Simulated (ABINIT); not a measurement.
# CdI2 (P-3m1): ε∞ along x against volume

The cell of CdI2 (P-3m1) is scaled evenly and the response computed anew at each volume, on one mesh. The atoms keep their fractional positions. x, y and z are the Cartesian axes of the input cell.

It takes space group P-3m1 (No. 164, trigonal). Conventional cell: a = 4.244 Å, b = 4.244 Å, c = 6.859 Å, α = 90.00°, β = 90.00°, γ = 120.00°. Around I on site d lie 3 Cd at 2.99 Å. Cd on site a is surrounded by 6 I at 2.99 Å.

Method: ABINIT 10.8.3, PBE, independent particles, k-mesh 9×9×5, Lorentzian half width 0.04 eV.

Launch of the response step: `optic optic.abi`. The series took 39.3 min in all, its band step included, on 4 threads of Intel(R) Xeon(R) Processor @ 2.70GHz (shared host).

```
V/V₀  V (Å³, primitive cell)  ε∞ along x
0.94                  100.57      6.1432
0.97                  103.78      6.0691
1.00                  106.99      6.0053
1.03                  110.20           ?
1.06                  113.41      5.9176
```

For small changes the quantity should be close to linear in ln V.

Working, on the rows shown:

| x = ln(V/V₀) | y = ε∞ along x |
| --- | --- |
| -0.0618754 | 6.1432 |
| -0.0304592 | 6.0691 |
| 0 | 6.0053 |
| 0.0582689 | 5.9176 |

Means: x̄ = -0.0085164, ȳ = 6.0338. Σ(x − x̄)(y − ȳ) = -0.01462, Σ(x − x̄)² = 0.007861. Slope = -0.01462 / 0.007861 = -1.859; intercept = ȳ − slope · x̄ = 6.018. The line misses the rows shown by at most 0.013.

Problem. Fill in the last column of the withheld row.

Solution. At x = 0.029559 the line gives y = 5.963. The run gave 5.9561, so the interpolation is off by 0.0069, 3 % of the range in the table.

Between the rows on either side of x = 0 the slope is (5.9561 − 6.0691) / (0.029559 − (-0.030459)) = -1.883. So d ln ε∞/d ln V = -0.31 at V₀: ε∞ rises under slight compression. The cell comes from an older database entry, whose edges can be off by a per cent or so. Excitons are left out and so are local fields; PBE gaps are as a rule too small. The values come from a sum over the points of one k-mesh and carry its error, which grows as the direct gap shrinks. Spin-orbit coupling is left out.

[Logs are printed without paths, hosts, clocks, repeated set-up lines and the standing remarks that a program may print on its own settings, such as how far it seeks lower states.]
